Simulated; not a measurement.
## AgBr (Fm-3m): phonons and vibrational spectra

Task: relax AgBr (Fm-3m), then find its harmonic phonons.

Main program and level: unnamed code; DFT PBE, scalar-relativistic, plane waves, PAW.

The database entry behind the starting cell differs from later determinations by our own check (about 0.6 % short of the room-temperature cell), so it need not match the best structure at ambient conditions.

**1. The structure**

It takes space group Fm-3m (No. 225, cubic). Conventional cell: a = 5.740 Å, b = 5.740 Å, c = 5.740 Å, α = 90.00°, β = 90.00°, γ = 90.00°. Nearest to Ag lie 6 Br at 2.87 Å. Nearest to Br lie 6 Ag at 2.87 Å. Farther neighbours and most contacts between anions are not listed.

Structure file:

```cif
data_structure
_symmetry_space_group_name_H-M 'P 1'
_symmetry_Int_Tables_number 1
_cell_length_a 4.0590
_cell_length_b 4.0590
_cell_length_c 4.0590
_cell_angle_alpha 60.000
_cell_angle_beta 60.000
_cell_angle_gamma 60.000
_cell_volume 47.29
loop_
_atom_site_label
_atom_site_type_symbol
_atom_site_fract_x
_atom_site_fract_y
_atom_site_fract_z
_atom_site_occupancy
Ag1 Ag 0.00000 0.00000 0.00000 1
Br2 Br 0.50000 0.50000 0.50000 1
```

**2. Relaxation**

The cell and atoms are relaxed, since residual forces and stress would shift the frequencies.

Input file input.yaml:

```yaml
crystal:
  lattice:
    - [0.0, 2.87015, 2.87015]
    - [2.87015, 0.0, 2.87015]
    - [2.87015, 2.87015, 0.0]
  atoms:
    - { symbol: Ag, position: [0.0, 0.0, 0.0] }
    - { symbol: Br, position: [0.5, 0.5, 0.5] }
kpoints:
  mp_grid: { grid: [8, 8, 8] }
hamiltonian:
  xc: pbe
scf:
  occupations: { method: gaussian, width: 0.02 }
output:
  forces: true
  stress: true
  eigenvalues: true
  write_density: true
  write_potential: true
  elf: true
  volumetric_format: npy
relax:
  adjacent_minimum: "off"
  f_tol: 0.005
  max_steps: 80
  cell: { stress_tol: 0.05 }
```

Run with:

```console
$ dft run input.yaml --threads 4 --pin off --max-ram 7168MiB --backend cpu --events-out ev --progress --plain --runs-dir out
```

Numbers of over 12 decimals in the logs are rounded to 6 here.

What it wrote:

```text
Engine: dft, aarch64-unknown-linux-gnu
Pseudopotentials: kind: paw
Pseudopotential: Ag, paw, valence charge 19, recommended cutoff 420 eV (normal), Ag.paw
Pseudopotential: Br, paw, valence charge 7, recommended cutoff 420 eV (normal), Br.paw
Functional definition: PBE
  parameter kappa = 0.804
  parameter beta = 0.066725
  exchange = pbe_x(kappa = kappa, mu = beta*pi^2/3)
  correlation = pbe_c(beta = beta)
Crystal: 2 atoms, lattice volume = 47.287 Å³
Basis set: ecut = 420 eV, 941 PW (Γ), exchange–correlation on 60×60×60 points (8 copies of the dense FFT grid, shifted against one another)
Bands: 17, of which v1, the nominal top of the filled ones, is band 13 counted from 1 (12 counted from 0)
Symmetry: 48 space group operations
Space group: Fm-3m (ITA 225), of the structure as read, at distance tolerance 3.6e-5 Å
k-points: 29 of 512
Non-local potential: Ag, projectors of the file, l = 0: 3, l = 1: 2, l = 2: 2, l = 3: 1
Non-local potential: Br, projectors of the file, l = 0: 2, l = 1: 2, l = 2: 2
PAW form: soft (Blöchl's): semilocal exchange-correlation on the pseudo side does not see the compensation charge
PAW one-centre angular grid: Ag, 590 points (default); XC on 64 Gauss nodes
PAW one-centre angular grid: Br, 110 points (default); XC on 64 Gauss nodes
Initial density: superposition of atomic densities (neutral atoms: chi_scale 0, normalization atom), corrected by the library's trained network
Initial wavefunctions: pseudopotential atomic-orbital guess
Functional: x = pbe(κ = 0.804, μ = 0.219515), c = pbe(β = 0.066725)
SCF iter   1: F=—  HF=-10374.347209 eV  |F-HF|=—  |Δ(HF+E_count)|=         —  Δρ=3.83e-4  dr2=4.06e-5  ethr=1.77e-3  ⟨swp⟩=5.1  Hψ=2450  notcnv=0
preconditioner: auto → none  [insulator: Δε(μ)=0.669 eV  Ē_g=10.605 eV  σ=0.020 eV  W_gap=1.00  n_scr=14 (ndim 8)  ℏωp=22.9 eV  f_vac=0.022  D(μ)=0.00/eV (n_scr^D=0)  ε∞_Penn≈5.7]
SCF iter   2: F=—  HF=-10374.348834 eV  |F-HF|=—  |Δ(HF+E_count)|=   1.63e-3  Δρ=2.33e-4  dr2=1.25e-5  ethr=1.56e-7  ⟨swp⟩=4.2  Hψ=1621  notcnv=0
SCF iter   3: F=—  HF=-10374.348862 eV  |F-HF|=—  |Δ(HF+E_count)|=   2.74e-5  Δρ=1.54e-4  dr2=9.40e-6  ethr=4.82e-8  ⟨swp⟩=2.0  Hψ=870  notcnv=0
SCF iter   4: F=—  HF=-10374.348861 eV  |F-HF|=—  |Δ(HF+E_count)|=   9.86e-7  Δρ=3.88e-5  dr2=2.76e-7  ethr=3.61e-8  ⟨swp⟩=2.3  Hψ=750  notcnv=0
iter 5 did not close the SCF: its close was put off for the readings that it lacked (scf_convergence_deferred on its scf_iter line)
SCF iter   5: F=-10374.348862 eV  HF=-10374.348862 eV  |F-HF|=1.09e-8  |Δ(HF+E_count)|=   1.24e-6  Δρ=1.50e-5  dr2=9.28e-8  ethr=1.06e-9  ⟨swp⟩=2.0  Hψ=846  notcnv=0
SCF iter   6: F=-10374.348862 eV  HF=-10374.348862 eV  |F-HF|=1.23e-9  |Δ(HF+E_count)|=   2.43e-8  Δρ=2.93e-6  dr2=3.29e-9  ethr=3.57e-10  ⟨swp⟩=6.1  Hψ=3044  notcnv=0
SCF 1 converged in 6 iterations: F = -10374.348862 eV  dr2 = 3.29e-9
  greatest PAW one-centre occupation: 1.000 electrons in one spin orbital (limit 2), on the Ag atom at site 0 (counted from 0), in its partial waves of l = 0
relax step   1: F+E_penalty+E_count = -10374.34886198 eV  Δ(F+E_penalty+E_count) = +0.000e0 eV  max|allowed force component| = 3.918e-29 eV/Å  Δτ_max = 0.0000 Å  P = +2.324 GPa  Ω = 47.287 Å³  (6 SCF iters, dr2 threshold 1.00e-7 eV, accepted)
Crystal: 2 atoms, lattice volume = 50.265 Å³
Initial density: handed on by an earlier stage of this run
Initial wavefunctions: those handed on with the density
iter 1 solved again at ethr=5.43e-6 eV; its pass at ethr=3.10e-3 eV (dr2=1.41e-3 eV) is discarded
SCF iter   1: F=—  HF=-10374.365616 eV  |F-HF|=—  |Δ(HF+E_count)|=         —  Δρ=1.22e-3  dr2=1.38e-3  ethr=5.43e-6  ⟨swp⟩=2.7  Hψ=3460  notcnv=0
preconditioner: auto → none  [insulator: Δε(μ)=0.697 eV  Ē_g=10.322 eV  σ=0.020 eV  W_gap=1.00  n_scr=14 (ndim 8)  ℏωp=22.2 eV  f_vac=0.033  D(μ)=0.00/eV (n_scr^D=0)  ε∞_Penn≈5.6]
SCF iter   2: F=—  HF=-10374.365238 eV  |F-HF|=—  |Δ(HF+E_count)|=   3.78e-4  Δρ=8.66e-4  dr2=2.42e-4  ethr=5.29e-6  ⟨swp⟩=2.0  Hψ=800  notcnv=0
SCF iter   3: F=—  HF=-10374.365194 eV  |F-HF|=—  |Δ(HF+E_count)|=   4.36e-5  Δρ=2.30e-4  dr2=3.59e-5  ethr=9.32e-7  ⟨swp⟩=2.6  Hψ=847  notcnv=0
SCF iter   4: F=—  HF=-10374.365197 eV  |F-HF|=—  |Δ(HF+E_count)|=   2.70e-6  Δρ=1.45e-4  dr2=8.47e-6  ethr=1.38e-7  ⟨swp⟩=2.2  Hψ=714  notcnv=0
SCF iter   5: F=—  HF=-10374.365197 eV  |F-HF|=—  |Δ(HF+E_count)|=   5.22e-8  Δρ=3.18e-5  dr2=4.24e-7  ethr=3.26e-8  ⟨swp⟩=2.7  Hψ=883  notcnv=0
SCF iter   6: F=-10374.365197 eV  HF=-10374.365197 eV  |F-HF|=4.46e-9  |Δ(HF+E_count)|=   2.58e-7  Δρ=3.38e-6  dr2=5.36e-9  ethr=7.69e-10  ⟨swp⟩=10.0  Hψ=3648  notcnv=0
SCF 2 converged in 6 iterations: F = -10374.365197 eV  dr2 = 5.36e-9
relax step   2: F+E_penalty+E_count = -10374.36519749 eV  Δ(F+E_penalty+E_count) = -1.634e-2 eV  max|allowed force component| = 2.945e-29 eV/Å  Δτ_max = 0.0000 Å  P = -0.326 GPa  Ω = 50.265 Å³  energy of the carried Pulay correction = -6.667e-4 eV  (6 SCF iters, dr2 threshold 2.00e-7 eV, accepted)
Crystal: 2 atoms, lattice volume = 49.879 Å³
iter 1 solved again at ethr=2.57e-7 eV; its pass at ethr=3.10e-3 eV (dr2=6.69e-5 eV) is discarded
SCF iter   1: F=—  HF=-10374.365729 eV  |F-HF|=—  |Δ(HF+E_count)|=         —  Δρ=1.59e-4  dr2=2.47e-5  ethr=2.57e-7  ⟨swp⟩=2.2  Hψ=2930  notcnv=0
preconditioner: auto → none  [insulator: Δε(μ)=0.688 eV  Ē_g=10.364 eV  σ=0.020 eV  W_gap=1.00  n_scr=14 (ndim 8)  ℏωp=22.3 eV  f_vac=0.028  D(μ)=0.00/eV (n_scr^D=0)  ε∞_Penn≈5.6]
SCF iter   2: F=—  HF=-10374.365720 eV  |F-HF|=—  |Δ(HF+E_count)|=   8.82e-6  Δρ=1.15e-4  dr2=4.24e-6  ethr=9.51e-8  ⟨swp⟩=2.0  Hψ=692  notcnv=0
SCF iter   3: F=—  HF=-10374.365719 eV  |F-HF|=—  |Δ(HF+E_count)|=   8.82e-7  Δρ=2.93e-5  dr2=5.66e-7  ethr=1.63e-8  ⟨swp⟩=2.5  Hψ=832  notcnv=0
SCF iter   4: F=-10374.365719 eV  HF=-10374.365719 eV  |F-HF|=1.66e-8  |Δ(HF+E_count)|=   6.26e-8  Δρ=1.67e-5  dr2=9.86e-8  ethr=7.69e-10  ⟨swp⟩=10.0  Hψ=3688  notcnv=0
SCF 3 converged in 4 iterations: F = -10374.365719 eV  dr2 = 9.86e-8
relax step   3: F+E_penalty+E_count = -10374.36571941 eV  Δ(F+E_penalty+E_count) = -5.219e-4 eV  max|allowed force component| = 3.103e-29 eV/Å  Δτ_max = 0.0000 Å  P = -0.037 GPa  Ω = 49.879 Å³  energy of the carried Pulay correction = -5.841e-4 eV  (4 SCF iters, dr2 threshold 2.00e-7 eV, accepted)
Initial wavefunctions: pseudopotential atomic-orbital guess (no wavefunctions were taken with the density)
iter 1 solved again at ethr=2.05e-8 eV; its pass at ethr=3.10e-3 eV (dr2=5.33e-6 eV) is discarded
SCF iter   1: F=—  HF=-10374.366197 eV  |F-HF|=—  |Δ(HF+E_count)|=         —  Δρ=1.19e-4  dr2=1.20e-6  ethr=2.05e-8  ⟨swp⟩=4.1  Hψ=4187  notcnv=0
preconditioner: auto → none  [insulator: Δε(μ)=0.689 eV  Ē_g=10.363 eV  σ=0.020 eV  W_gap=1.00  n_scr=14 (ndim 8)  ℏωp=22.3 eV  f_vac=0.028  D(μ)=0.00/eV (n_scr^D=0)  ε∞_Penn≈5.6]
SCF iter   2: F=—  HF=-10374.366225 eV  |F-HF|=—  |Δ(HF+E_count)|=   2.78e-5  Δρ=5.24e-5  dr2=3.12e-7  ethr=4.63e-9  ⟨swp⟩=2.0  Hψ=867  notcnv=0
SCF iter   3: F=—  HF=-10374.366230 eV  |F-HF|=—  |Δ(HF+E_count)|=   5.70e-6  Δρ=2.55e-5  dr2=5.88e-8  ethr=1.20e-9  ⟨swp⟩=2.1  Hψ=698  notcnv=0
SCF iter   4: F=—  HF=-10374.366232 eV  |F-HF|=—  |Δ(HF+E_count)|=   1.50e-6  Δρ=4.63e-6  dr2=3.20e-9  ethr=2.26e-10  ⟨swp⟩=2.0  Hψ=870  notcnv=0
SCF iter   5: F=—  HF=-10374.366232 eV  |F-HF|=—  |Δ(HF+E_count)|=   4.71e-8  Δρ=1.56e-6  dr2=1.78e-10  ethr=1.23e-11  ⟨swp⟩=2.0  Hψ=675  notcnv=0
SCF iter   6: F=-10374.366232 eV  HF=-10374.366232 eV  |F-HF|=0.00e0  |Δ(HF+E_count)|=   6.40e-9  Δρ=6.81e-8  dr2=1.28e-12  ethr=1.00e-12  ⟨swp⟩=6.8  Hψ=2368  notcnv=0
SCF 4 converged in 6 iterations: F = -10374.366232 eV  dr2 = 1.28e-12
relax step   4: F+E_penalty+E_count = -10374.36623197 eV  Δ(F+E_penalty+E_count) = -5.126e-4 eV  max|allowed force component| = 1.998e-29 eV/Å  Δτ_max = 0.0000 Å  P = -0.047 GPa  Ω = 49.879 Å³  stress off target by 4.73e-2 GPa  SCF on the basis re-selected at this cell (its energy is not comparable with the rows above)  (6 SCF iters)
basis re-selected at this cell: Δ(F+E_penalty+E_count) = -5.126e-4 eV, ΔP = -0.010 GPa vs the last step (what re-selecting the basis moved, of the pressure what is left beyond the Pulay correction that the steps carried, after the strain that the cell walked since its last selection, with what the two solves' SCF thresholds leave and, on support functions, any second-order correction that the steps lacked; it is no m [...]
SCF converged after 6 iterations
Free energy (F): -10374.366232 eV
Harris-Foulkes:  -10374.366232 eV  (|F-HF|=0.00e0)
Internal energy: -10374.366232 eV  (E = F + TS)
E sigma→0 (E₀):  -10374.366232 eV
Fermi energy:    7.677499 eV
--- Per-component energies (eV) ---
  E_band       = -378.927813
  E_kinetic    = 660.766665
  E_local      = -3403.182437  (includes V_loc(G=0)·N_el)
  E_nonlocal   = 153.924102
  E_hartree    = 1486.630527
  E_xc         = -446.997338
  E_vxc        = -335.301088  (∫ρ·V_xc dr)
  E_paw        = -6152.168620  (= ΣΔE_a)
  E_vpaw       = -428.396462  (= ΣTr[D̂ρ^β])
  E_aug_tail   = 0.000310  (compensation charges beyond the density's cutoff)
  E_ewald      = -2673.339440
  E_smearing   = -0.000000  (= −TS)
  E_closure    = 0.000000  (closes the sum)
  Σ components = -10374.366232   (vs F -10374.366232, Δ=0.00e0)
--- Forces (eV/Å), atoms counted from 1 ---
  atom   1  Ag    -0.00000000    -0.00000000    -0.00000000
  atom   2  Br     0.00000000     0.00000000    -0.00000000
  max |Σ_I F_I| component: 3.94e-29 eV/Å
--- Stress (GPa, compression-positive) ---
       -0.047261      -0.000000      -0.000000
       -0.000000      -0.047261      -0.000000
       -0.000000      -0.000000      -0.047261
  P = ⅓ Tr σ = -0.0473 GPa (-0.473 kbar)
--- Band table (eV; the first three rows and the last of 29) ---
  k-point 0: bands = [... 9 lower, 4.7510, 5.5870, 5.5870, 5.5870, 8.0213, 17.2698, 17.2698, 17.2698]
  k-point 1: bands = [... 9 lower, 4.7885, 5.2381, 6.0075, 6.0075, 8.8302, 15.9486, 16.8708, 16.8708]
  k-point 2: bands = [... 9 lower, 4.8814, 5.1932, 6.6393, 6.6393, 10.1550, 14.4899, 15.5840, 15.5840]
  k-point 28: bands = [... 9 lower, 5.1099, 5.2164, 5.2164, 5.9454, 11.0454, 14.4655, 14.9981, 14.9981]
--- Relaxed structure (3 steps of the walk, 3 accepted, 1 SCFs on fresh bases) ---
  F+E_penalty+E_count = -10374.36623197 eV   max|allowed force component| = 1.998e-29 eV/Å   (the final SCF, on the basis selected at the relaxed cell)
  cell:  # Å, volume = 49.8792 Å³
    - [0, 2.921661, 2.921661]
    - [2.921661, 0, 2.921661]
    - [2.921661, 2.921661, 0]
  atoms:
    - { symbol: Ag, position: [0, 0, 0] }
    - { symbol: Br, position: [0.500000, 0.500000, 0.500000] }
```

Run time: 1.8 s. Hardware: 4 threads of Arm Neoverse V2, shared host; peak memory 0.34 GiB; 6 s of CPU time.

Relaxation path:

| step | energy less that of the first step (eV) | largest force component (eV/Å) | pressure (GPa) | volume (Å³) |
| --- | --- | --- | --- | --- |
| 1 | 0.0000 | 0.0000 | 2.32 | 47.29 |
| 2 | -0.0163 | 0.0000 | -0.33 | 50.27 |
| 3 | -0.0169 | 0.0000 | -0.04 | 49.88 |
| 4* | -0.0174 | 0.0000 | -0.05 | 49.88 |

Relaxation steps marked * repeat the geometry before them on a plane-wave basis chosen anew for their cell, so energy and pressure can jump there.

The run keeps the 48 symmetry operations that it works with, so distortions that break them were not tested.

| conventional cell, symmetrised | before | after | change |
| --- | --- | --- | --- |
| a (Å) | 5.740 | 5.843 | +1.8 % |
| b (Å) | 5.740 | 5.843 | +1.8 % |
| c (Å) | 5.740 | 5.843 | +1.8 % |
| volume (Å³/atom) | 23.64 | 24.94 | +5.5 % |

The relaxed structure:

```xyz
2
Lattice="0.0000 2.9217 2.9217 2.9217 0.0000 2.9217 2.9217 2.9217 0.0000" Properties=species:S:1:pos:R:3 pbc="T T T"
Ag    0.0000    0.0000    0.0000
Br    2.9217    2.9217    2.9217
```

This step gave:

```
pressure           : -0.04726 GPa
gap on the k-mesh  : 0.6888 eV
volume per atom    : 24.94 Å³
direct gap on mesh : 2.434 eV
```

ELF in the ac plane of the conventional cell at fractional y = 0.000, with atoms of Ag and Br within 0.2 Å of it. It is the smooth field of the valence electrons, not physical close to the nuclei.

Ten even steps from '0' (0.04) to '9' (0.84), each cell a mean:
```
8631398216961257
6420389889951135
2210158998630012
1100013343200011
6641000111000356
9984012343102699
4896124675313896
0496126897414981
1696125786313982
8995113564203898
9863001222101589
4320001111000133
1100035666410001
4310269999840123
7531389648961246
9741498104961268
```
Columns run along a (5.8 Å), rows up along c (5.8 Å), edges of the conventional cell, whose origin can differ from the input's. Atoms in or near the plane, at fractional coordinates: Ag at (0.00, 0.00), Ag at (0.50, 0.50), Br at (0.50, 0.00), Br at (0.00, 0.50).

Valence density in the ac plane of the conventional cell at fractional y = 0.000, with atoms of Ag and Br within 0.2 Å of it. It is the smooth field of the valence electrons, not physical close to the nuclei.

Values in e/Å³, 16 rows by 16 columns, each cell a mean:
```
15  7  2  0  0  1  1  1  1  1  1  0  0  1  4 12
 5  3  1  0  0  0  1  1  1  1  1  0  0  0  1  4
 1  0  0  0  0  0  0  1  1  0  0  0  0  0  0  1
 0  0  0  0  0  0  0  0  0  0  0  0  0  0  0  0
 0  0  0  0  0  0  0  0  0  0  0  0  0  0  0  0
 1  1  0  0  0  0  1  2  2  1  0  0  0  0  1  1
 1  1  1  0  0  0  3  7  9  5  1  0  0  0  1  1
 0  1  1  0  0  1  5 15 18  9  2  0  0  1  1  1
 1  1  1  0  0  1  4 12 15  7  2  0  0  1  1  1
 1  1  1  0  0  0  1  4  5  3  1  0  0  0  1  1
 1  0  0  0  0  0  0  1  1  0  0  0  0  0  0  1
 0  0  0  0  0  0  0  0  0  0  0  0  0  0  0  0
 0  0  0  0  0  0  0  0  0  0  0  0  0  0  0  0
 2  1  0  0  0  0  1  1  1  1  0  0  0  0  1  2
 9  5  1  0  0  0  1  1  1  1  1  0  0  0  3  7
18  9  2  0  0  1  1  1  0  1  1  0  0  1  5 15
```
Columns run along a (5.8 Å), rows up along c (5.8 Å), edges of the conventional cell, whose origin can differ from the input's. Atoms in or near the plane, at fractional coordinates: Ag at (0.00, 0.00), Ag at (0.50, 0.50), Br at (0.50, 0.00), Br at (0.00, 0.50).

Electrostatic potential energy in the ac plane of the conventional cell at fractional y = 0.000, with atoms of Ag and Br within 0.2 Å of it. With pseudopotentials it is smooth inside the atoms' cores, unlike the true potential.

Values in eV, 16 rows by 16 columns, each cell a mean:
```
-32 -24  -8   7   9   1 -35 -64 -67 -53 -11   8   9   0 -18 -30
-20 -13   1   9  10   7  -9 -35 -41 -22   2  10  10   6  -7 -18
 -1   3   8  11  11  10   7   1  -1   5   9  11  11  10   6   0
  8   9  11  12  12  11  10   9   9  10  11  12  12  11  10   9
  7   9  11  12  12  11   9   7   6   8  10  11  12  11  10   8
-15  -4   7  11  11   8   1  -8 -10  -4   6  10  11   9   2 -11
-58 -38  -4   9   9   3 -13 -24 -27 -19  -4   8  10   5 -22 -53
-68 -58 -15   7   8  -1 -20 -32 -34 -27 -10   6   9  -1 -41 -67
-67 -53 -11   8   9   0 -18 -30 -32 -24  -8   7   9   1 -35 -64
-41 -22   2  10  10   6  -7 -18 -20 -13   1   9  10   7  -9 -35
 -1   5   9  11  11  10   6   0  -1   3   8  11  11  10   7   1
  9  10  11  12  12  11  10   9   8   9  11  12  12  11  10   9
  6   8  10  11  12  11  10   8   7   9  11  12  12  11   9   7
-10  -4   6  10  11   9   2 -11 -15  -4   7  11  11   8   1  -8
-27 -19  -4   8  10   5 -22 -53 -58 -38  -4   9   9   3 -13 -24
-34 -27 -10   6   9  -1 -41 -67 -68 -58 -15   7   8  -1 -20 -32
```
Columns run along a (5.8 Å; values clipped at the 3rd and 97th percentile), rows up along c (5.8 Å), edges of the conventional cell, whose origin can differ from the input's. Atoms in or near the plane, at fractional coordinates: Ag at (0.00, 0.00), Ag at (0.50, 0.50), Br at (0.50, 0.00), Br at (0.00, 0.50).

In this step the volume went from 23.64 to 24.94 Å³/atom.

**3. Relaxing to small forces for the phonons**

Phonons need a cell at rest on their own settings, so the relaxation is repeated with tight tolerances on forces and stress on the k mesh and occupations of the first response run.

Input file input.yaml:

```yaml
crystal:
  lattice:
    - [0.0, 2.921661281, 2.921661281]
    - [2.921661281, 0.0, 2.921661281]
    - [2.921661281, 2.921661281, 0.0]
  atoms:
    - { symbol: Ag, position: [0.0, 0.0, 0.0] }
    - { symbol: Br, position: [0.5, 0.5, 0.5] }
kpoints:
  mp_grid: { grid: [8, 8, 8] }
hamiltonian:
  xc: pbe
scf:
  occupations: { method: fixed }
output:
  forces: true
  stress: true
  eigenvalues: true
relax:
  adjacent_minimum: "off"
  f_tol: 0.001
  max_steps: 60
  cell: { stress_tol: 0.01 }
```

What it wrote:

```text
[...]
Crystal: 2 atoms, lattice volume = 49.879 Å³
Basis set: ecut = 420 eV, 941 PW (Γ), exchange–correlation on 60×60×60 points (8 copies of the dense FFT grid, shifted against one another)
Bands: 17, of which v1, the nominal top of the filled ones, is band 13 counted from 1 (12 counted from 0)
Symmetry: 48 space group operations
[...]
k-points: 29 of 512
[...]
k-point 28: bands = [... 9 lower, 5.1266, 5.2328, 5.2328, 5.9625, 11.0675, 14.4861, 15.0188, 15.0188]
--- Relaxed structure (2 steps of the walk, 2 accepted, 1 SCFs on fresh bases) ---
[...]
cell:  # Å, volume = 49.8157 Å³
    - [0, 2.920420, 2.920420]
    - [2.920420, 0, 2.920420]
    - [2.920420, 2.920420, 0]
  atoms:
    - { symbol: Ag, position: [0, 0, 0] }
    - { symbol: Br, position: [0.5, 0.5, 0.5] }
[key lines of the parts left out:]
SCF converged after 5 iterations
Free energy (F): -10374.366238 eV
Fermi energy:    7.352822 eV
P = ⅓ Tr σ = 0.0020 GPa (0.020 kbar)
```

The job ended after 1.3 s (4 threads; peak memory 0.33 GiB; 4.2 s of CPU time).

Little changed from the start: no atom moved by 0.005 Å and no cell edge by 0.1 %.

Numbers from this step:

```yaml
pressure: 0.001979 GPa
gap_on_the_k_mesh: 0.6883 eV
volume_per_atom: 24.91 Å³
direct_gap_on_mesh: 2.438 eV
```

The forces vanish by symmetry and the pressure is 0.002 GPa, within the tolerances set. The cell now holds 24.91 Å³/atom.

[end of part 1 of 3]

[Logs are printed without paths, hosts, clocks, repeated set-up lines and the standing remarks that a program may print on its own settings, such as how far it seeks lower states.]

[Hosts, paths, dates, database ids (printed as entryN), source tags and the programs' standing remarks are cut or masked in the printed files.]
